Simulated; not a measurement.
# O_N (−1) in a 72-atom cell of AlN (P6_3mc), part 2 of 2

One charge state (−1) of a substitutional impurity in AlN (P6_3mc), run in a cell of 72 host atoms with 1 N taken out and 1 O put in.

Plane-wave PAW DFT, r2SCAN; relaxation and single points of a defect supercell at fixed charge in a uniform background.

So far: The structure; Relaxation, r2SCAN.

## Step 2: Relaxation, r2SCAN (continued)

Level of this step: plane-wave PAW DFT, r2SCAN; relaxation of all atoms of a defect supercell at fixed charge in a uniform background; PAW set soft_1.

Relaxation path:

| step | energy less that of the first step (eV) | largest force component (eV/Å) |
| --- | --- | --- |
| 1 | 0.0000 | 2.2323 |
| 2 | -1.4353 | 1.2877 |
| 3 | -2.5603 | 2.4667 |
| 4 | -3.0087 | 1.8122 |
| 5 | -3.3407 | 0.6662 |
| 6 | -3.3538 | 1.3297 |
| 7 | -3.5453 | 0.5389 |
| 8 | -3.6790 | 0.3044 |
| 9 | -3.6938 | 0.6932 |
| 10 | -3.5293 | 1.0134 |
| 11 | -3.7236 | 0.5585 |
| 12 | -3.7550 | 0.1486 |
| 13 | -3.7565 | 0.0807 |
| 14 | -3.7569 | 0.0191 |
| 15 | -3.7569 | 0.0192 |

Relaxation step 10 was tried and not accepted.

The atoms that moved most (Å, from the sites as typed, ahead of the random displacement, the mean shift of all atoms taken out):

```
atom      dx      dy      dz  length
 O35  -0.619  -0.362  -0.505   0.877
Al33  -0.080  -0.048  -0.234   0.252
 N64   0.138   0.077   0.193   0.249
Al58  -0.031  -0.011   0.193   0.196
Al37   0.064   0.039  -0.132   0.152
 N28   0.017  -0.067  -0.107   0.127
 N36  -0.044   0.043  -0.107   0.124
Al34   0.101  -0.045   0.002   0.111
```

The largest force component ends at 0.0192 eV/Å, within the tolerance of 0.02 eV/Å. The energy fell by 3.76 eV, counted from the randomly displaced start.

Neighbours of O35 at the end:

```csv
atom,distance (Å)
Al33,1.744
Al26,1.834
Al34,1.836
N3,2.600
N11,2.602
N28,2.649
N36,2.651
Al58,2.793
Al1,2.837
Al9,2.839
```

## Step 3: Levels and charges at this geometry

The relaxed structure is kept and the sampling changed to a 2×2×2 shifted mesh. This run also reports how far each state near the gap is spread.

The sampling is now a 2×2×2 shifted mesh.

qm1.point/input.yaml reads:

```yaml
crystal:
  checkpoint: "../qm1.relax.run"
  host: checkpoint
total_charge: -1
basis:
  ecutwfc: 500
  xc_grid: 2
hamiltonian:
  xc: r2scan
  pseudopotentials: { kind: paw, paw: { folder: soft_1 } }
kpoints:
  mp_grid: { grid: [2, 2, 2], shift: [0.5, 0.5, 0.5] }
scf:
  occupations: { method: fermi_dirac, width: 0.01 }
  max_iter: 100
output:
  forces: true
  eigenvalues: true
  charged_corrections:
    epsilon: [4.49, 4.49, 4.72]
    static_epsilon: [8.15, 8.15, 9.65]
    defect_position: [0.555556, 0.444444, 0.440398]
  eigenstates: { localisation: true }
  populations: true
  band_densities: [{ bands: [v1, v1] }, { bands: [c1, c1] }]
  write_density: true
  write_potential: true
  volumetric_format: npy
  elf: true
checkpoint:
  read: "../qm1.relax.run"
  write: "../qm1.point.run"
  compress: false
  write_wavefunctions: false
  write_every: 100000
```

On the command line:

```
$ dft run input.yaml --threads 4 --pin off --max-ram 7536MiB --backend cpu --events-out ev --progress --plain --runs-dir out
```

Numbers of over 12 decimals in the logs are rounded to 6 here.

Log:

```text
[...]
crystal.checkpoint: the structure is that of <dir>, a `relax` run, at its step 15: its result, under r2scan at a charge of -1 e; 72 atoms read, 0 with a starting moment; crystal.structure_sha256 for this input is
[...]
Crystal: 72 atoms, lattice volume = 748.907 Å³
Basis set: ecut = 500 eV, 18913 PW (Γ), exchange–correlation on 144×144×150 points (8 copies of the dense FFT grid, shifted against one another)
Bands: 217, of which v1, the nominal top of the filled ones, is band 145 counted from 1 (144 counted from 0)
Symmetry: 1 space group operations
[...]
k-points: 4 of 8 (time reversal used)
[...]
SCF iter   6: F=-33595.072005 eV  HF=-33595.072005 eV  |F-HF|=1.04e-8  |Δ(HF+E_count)|=   4.01e-7  Δρ=3.21e-6  dr2=5.39e-8  dr2_τ=5.48e-9  ethr=3.45e-11  ⟨swp⟩=13.8  Hψ=6494  notcnv=0
SCF 1 converged in 6 iterations: F = -33595.072005 eV  dr2 = 5.39e-8
[...]
SCF converged after 6 iterations
Free energy (F): -33595.072005 eV
[...]
Internal energy: -33595.072005 eV  (E = F + TS)
E sigma→0 (E₀):  -33595.072005 eV
Fermi energy:    11.132415 eV
[...]
--- Forces (eV/Å), atoms counted from 1 ---
  atom   1  Al     0.02009783    -0.00589399    -0.02127240
  atom   2  Al    -0.01858581     0.02265791    -0.02118008
  [... 23 atoms left out ...]
  atom  26  Al    -0.05416803    -0.03498873    -0.02304526
  atom  27  N      0.04183306    -0.01368466     0.02731026
  [... 5 atoms left out ...]
  atom  33  Al     0.02863779    -0.01256089    -0.03408438
  atom  34  Al    -0.06798954     0.00495762    -0.03999073
  atom  35  O      0.02233744     0.01003873     0.02008162
  [... 1 atom left out ...]
  atom  37  Al     0.00951095    -0.02521595     0.02855285
  [... 5 atoms left out ...]
  atom  43  N      0.05334620    -0.01918459     0.01978901
  [... 14 atoms left out ...]
  atom  58  Al     0.04000438     0.04108132    -0.02527712
  atom  59  N      0.03101913    -0.03408873     0.04194272
  atom  60  N     -0.04980745     0.02872069     0.02234823
  [... 12 atoms left out ...]
  max |Σ_I F_I| component: 3.57e-2 eV/Å
[...]
F Makov-Payne    = n/a  (the rows are of the electrons' constant alone; dft place-levels tells what screens the charge)
[...]
--- Band table (eV) ---
[...]
[... further k-points left out ...]
--- Löwdin populations: 72 sites ---
  site symbol       q [e]
     0     Al      1.8696
     1     Al      1.8805
  [... 23 atoms left out ...]
    25     Al      1.9374
    26      N      6.0625
  [... 5 atoms left out ...]
    32     Al      1.8227
    33     Al      1.9463
    34      O      6.8713
  [... 1 atom left out ...]
    36     Al      1.9746
  [... 5 atoms left out ...]
    42      N      6.0620
  [... 14 atoms left out ...]
    57     Al      2.2915
    58      N      6.0569
    59      N      6.0669
  [... 12 atoms left out ...]
  spilling = 0.008655 (of n_electrons = 290.000000)
--- Band densities, each state counted as filled ---
  window                                       electrons  max residual (eV)  cut levels
  bands: [v1, v1]                               2.000000             2.6e-9           0
  bands: [c1, c1]                               2.000000             9.4e-5           0
```

It took 85 s on 4 threads of Intel Xeon Platinum 8259CL at 2.50GHz (Skylake/Cascade Lake), shared host; peak memory 4 GiB.

Reading the cycles: dr2 is the Hartree energy of the density residual (eV), the measure of convergence; HF is the Harris–Foulkes estimate of the energy, which meets the free energy F at convergence.

Under r2SCAN at a 2×2×2 shifted mesh the largest force component on this structure is 0.07 eV/Å.

States next to the filling edge at the first k-point, on the run's own zero (eigenstates.tsv). The participation number counts the atoms that a state is spread over, of 72; bands count from 0.

| spin | band | energy (eV) | occupation | participation | largest share on | share |
| --- | --- | --- | --- | --- | --- | --- |
| both | 139 | 6.381 | 2.00 | 31.0 | N3 | 0.10 |
| both | 140 | 6.517 | 2.00 | 39.1 | N11 | 0.06 |
| both | 141 | 6.575 | 2.00 | 41.5 | N11 | 0.04 |
| both | 142 | 6.632 | 2.00 | 34.5 | N3 | 0.06 |
| both | 143 | 6.710 | 2.00 | 29.9 | N39 | 0.10 |
| both | 144 | 10.044 | 2.00 | 8.6 | Al58 | 0.26 |
| both | 145 | 12.324 | 0.00 | 15.9 | Al58 | 0.16 |
| both | 146 | 12.840 | 0.00 | 45.8 | Al58 | 0.06 |
| both | 147 | 12.896 | 0.00 | 58.3 | Al33 | 0.03 |
| both | 148 | 12.950 | 0.00 | 63.1 | Al26 | 0.03 |
| both | 149 | 13.062 | 0.00 | 62.8 | Al50 | 0.03 |

Under r2SCAN at the first k-point of a 2×2×2 shifted mesh, the highest filled state is spread over 9 of 72 atoms, and the lowest empty one, 2.28 eV above it, is spread over 16 of 72 atoms.

Valence electrons by atom (Löwdin), nearest atoms first, with the excess over far atoms of the same element, which can also hold differences between inequivalent host sites (the log counts sites from 0):

```
atom  distance from the centre (Å)  electrons  excess
 O35                          0.88      6.871       -
Al34                          1.79      1.946   0.074
Al26                          1.79      1.937   0.065
Al58                          1.92      2.291   0.419
Al33                          2.14      1.823  -0.049
Al37                          2.94      1.975   0.103
 N60                          3.05      6.067  -0.009
 N27                          3.08      6.062  -0.013
```

Smooth density of the highest filled band in the ac plane at fractional y = 0.444, through the centre, with atoms of Al and N and O within 0.45 Å of it.

Ten steps, logarithmic in the rise over the least value, from '_' (0.00 Å⁻³) to '@' (0.25 Å⁻³), each cell a mean:
```
__________..__________________________________....__
__________..::..__________________________..----..__
__________..::..____________________________..::..__
____________________________________________________
________________..__________________________________
________________..______..______......______________
____________________......________..::::____________
____________________::..__--==++==........__________
____________________..__--++####**++--..____________
______________________::++**%%%%%%##**==..__________
____________________..--++##%%@@@@@@%%**--__________
::..____....________..::==++##%%@@@@%%**--..--::__..
--::....----......____..--==--**##%%##++::==##++====
--::____::----::______--%%@@##::++**++==__++##++**==
::..______......__..::::##@@%%::::----::__::--..----
....______________::--++--====..__....__________..::
________________..::--====..________________________
__________________....::::..________________________
____________________________________________________
____________________________________________________
____________________________________________________
____________________________________________________
____________________________________________________
________________________________________________..__
```
Columns run along a (9.3 Å), rows up along c (10.0 Å). Atoms in or near the plane, at fractional coordinates: Al at (0.22, 0.25), N at (0.22, 0.44), Al at (0.22, 0.75), N at (0.22, 0.94), Al at (0.54, 0.23), O at (0.47, 0.39), Al at (0.56, 0.74), N at (0.56, 0.94), Al at (0.89, 0.25), N at (0.89, 0.44), Al at (0.90, 0.76), N at (0.89, 0.95).

Smooth density of the lowest empty band in the ac plane at fractional y = 0.444, through the centre, with atoms of Al and N and O within 0.45 Å of it.

Values in units of 1e-2 Å⁻³, 13 rows by 16 columns, each cell a mean:
```
0.0 0.0 0.1 0.6 0.4 0.0 0.0 0.0 0.1 0.2 0.0 0.0 0.0 0.1 0.3 0.1
0.0 0.0 0.1 0.4 0.2 0.1 0.1 0.0 0.1 0.1 0.0 0.1 0.1 0.1 0.1 0.0
0.0 0.1 0.0 0.0 0.2 0.4 0.2 0.0 0.0 0.0 0.1 0.2 0.4 0.3 0.0 0.0
0.0 0.0 0.0 0.0 0.2 0.3 0.1 0.1 0.0 0.1 0.1 0.1 0.3 0.2 0.0 0.0
0.0 0.0 0.0 0.0 0.1 0.1 0.1 0.1 0.2 0.5 1.3 1.7 0.9 0.3 0.1 0.1
0.0 0.0 0.0 0.0 0.1 0.2 0.3 0.5 0.4 0.8 3.9 6.6 3.4 0.5 0.1 0.0
0.3 0.1 0.1 0.3 0.1 0.2 0.3 0.3 0.2 0.6 3.7 6.0 1.9 2.5 2.7 0.2
0.9 0.3 0.1 0.4 0.1 0.1 0.7 3.1 0.8 0.1 1.0 1.4 0.3 3.2 1.8 0.9
0.6 0.3 0.1 0.0 0.0 0.1 0.5 1.9 0.6 0.1 0.2 0.3 0.1 0.1 0.1 0.7
0.1 0.1 0.0 0.0 0.0 0.0 0.1 0.1 0.0 0.0 0.1 0.1 0.1 0.0 0.0 0.2
0.0 0.0 0.0 0.0 0.0 0.0 0.0 0.0 0.0 0.0 0.0 0.0 0.0 0.0 0.0 0.0
0.1 0.1 0.1 0.1 0.1 0.0 0.0 0.0 0.0 0.0 0.0 0.0 0.0 0.0 0.0 0.0
0.1 0.2 0.1 0.1 0.0 0.0 0.0 0.0 0.0 0.0 0.0 0.0 0.0 0.0 0.1 0.1
```
Columns run along a (9.3 Å), rows up along c (10.0 Å). Atoms in or near the plane, at fractional coordinates: Al at (0.22, 0.25), N at (0.22, 0.44), Al at (0.22, 0.75), N at (0.22, 0.94), Al at (0.54, 0.23), O at (0.47, 0.39), Al at (0.56, 0.74), N at (0.56, 0.94), Al at (0.89, 0.25), N at (0.89, 0.44), Al at (0.90, 0.76), N at (0.89, 0.95).

ELF in the ac plane at fractional y = 0.444, through the centre, with atoms of Al and N and O within 0.45 Å of it. It is the smooth field of the valence electrons, not physical close to the nuclei.

Ten even steps from '0' (0.02) to '9' (0.93), each cell a mean:
```
62488558841688568732796379
61388337841587148732686268
41268888620378888511478887
10137887310147986200147875
22211221122113432123211111
66640000466530000466630002
77772001687751001677740005
77763002677751001456641015
56542001456532344333320012
23210000133324687531100001
11124544211124799952234543
41378888730122369963588887
61488458832675225854786478
51488338624888721333685268
30268888414878851001588887
10136886203788861000268874
22211221101356521222112211
66641000343210002666510003
77772001677630004888740005
77763003677751005777741015
56642002466641013566520013
23310000134311111233200001
11123443111123443111134543
51268888620378887511588888
```
Columns run along a (9.3 Å), rows up along c (10.0 Å). Atoms in or near the plane, at fractional coordinates: Al at (0.22, 0.25), N at (0.22, 0.44), Al at (0.22, 0.75), N at (0.22, 0.94), Al at (0.54, 0.23), O at (0.47, 0.39), Al at (0.56, 0.74), N at (0.56, 0.94), Al at (0.89, 0.25), N at (0.89, 0.44), Al at (0.90, 0.76), N at (0.89, 0.95).

From the caveats of place-levels on the r2SCAN run of this state at a 2×2×2 shifted mesh, each cut to its opening words:

- charge −1: its displacements don't fall off away from the defect: farther atoms stand 0.031 Å off the host's places

## Step 4: What came out

```yaml
charge: −1
total_moment: none, the run has no spin polarisation
energy_gained_in_the_first_finished_relaxation_of_this_state_as_set_up: 3.76 eV, from the randomly displaced start
largest_displacement_from_the_ideal_sites: 0.88 Å
neighbours_of_o35: Al 1.74, Al 1.83, Al 1.84, N 2.60, N 2.60, N 2.65, N 2.65 Å
correction_by_place_levels_image_charge_and_alignment_r2scan: 0.22 eV
move_of_o35_off_its_site: 0.88 Å
highest_filled_state_at_the_first_k_point: spread over 9 of 72 atoms
lowest_empty_state_at_the_first_k_point: 2.28 eV above it, spread over 16 of 72 atoms
```

At charge −1 the cell relaxes by 3.76 eV from its start (a figure that depends in part on that start) in its first finished relaxation; after the last one (r2SCAN) atoms stand up to 0.88 Å from the ideal sites; at the first k-point the highest filled state is spread over 9 of 72 atoms and the lowest empty one lies 2.28 eV above it. place-levels (r2SCAN) holds charge −1 at 0 μB, and puts (0/−1) at 4.51 eV (no change of the lowest state) above the valence top, with a gap of 4.88 eV. The energy fell by 3.757 eV from the randomly displaced start; against the sites as typed, O35 ends farthest off, by 0.88 Å, once the mean shift is taken out. O35 ends 0.88 Å from where it was put, so the defect's name tells the start alone. Against a neutral run at the same places, place-levels reads the difference in charge as narrow (1.00 Å where it is widest against the cell, wide from 1.40 Å); the carrier so read can be that of either run. Limits: r2SCAN makes the gap too small and tends to spread out bound carriers.

[Logs are printed without paths, hosts, clocks, repeated set-up lines and the standing remarks that a program may print on its own settings, such as how far it seeks lower states.]

[Hosts, paths, dates, database ids (printed as entryN), source tags and the programs' standing remarks are cut or masked in the printed files.]

[A defect's name tells the site on which it was built; relaxed atoms can leave that site.]

[For some hosts the program warned that the k-mesh of the response run may be too coarse for force constants and the static dielectric constant; such warnings are not shown here.]
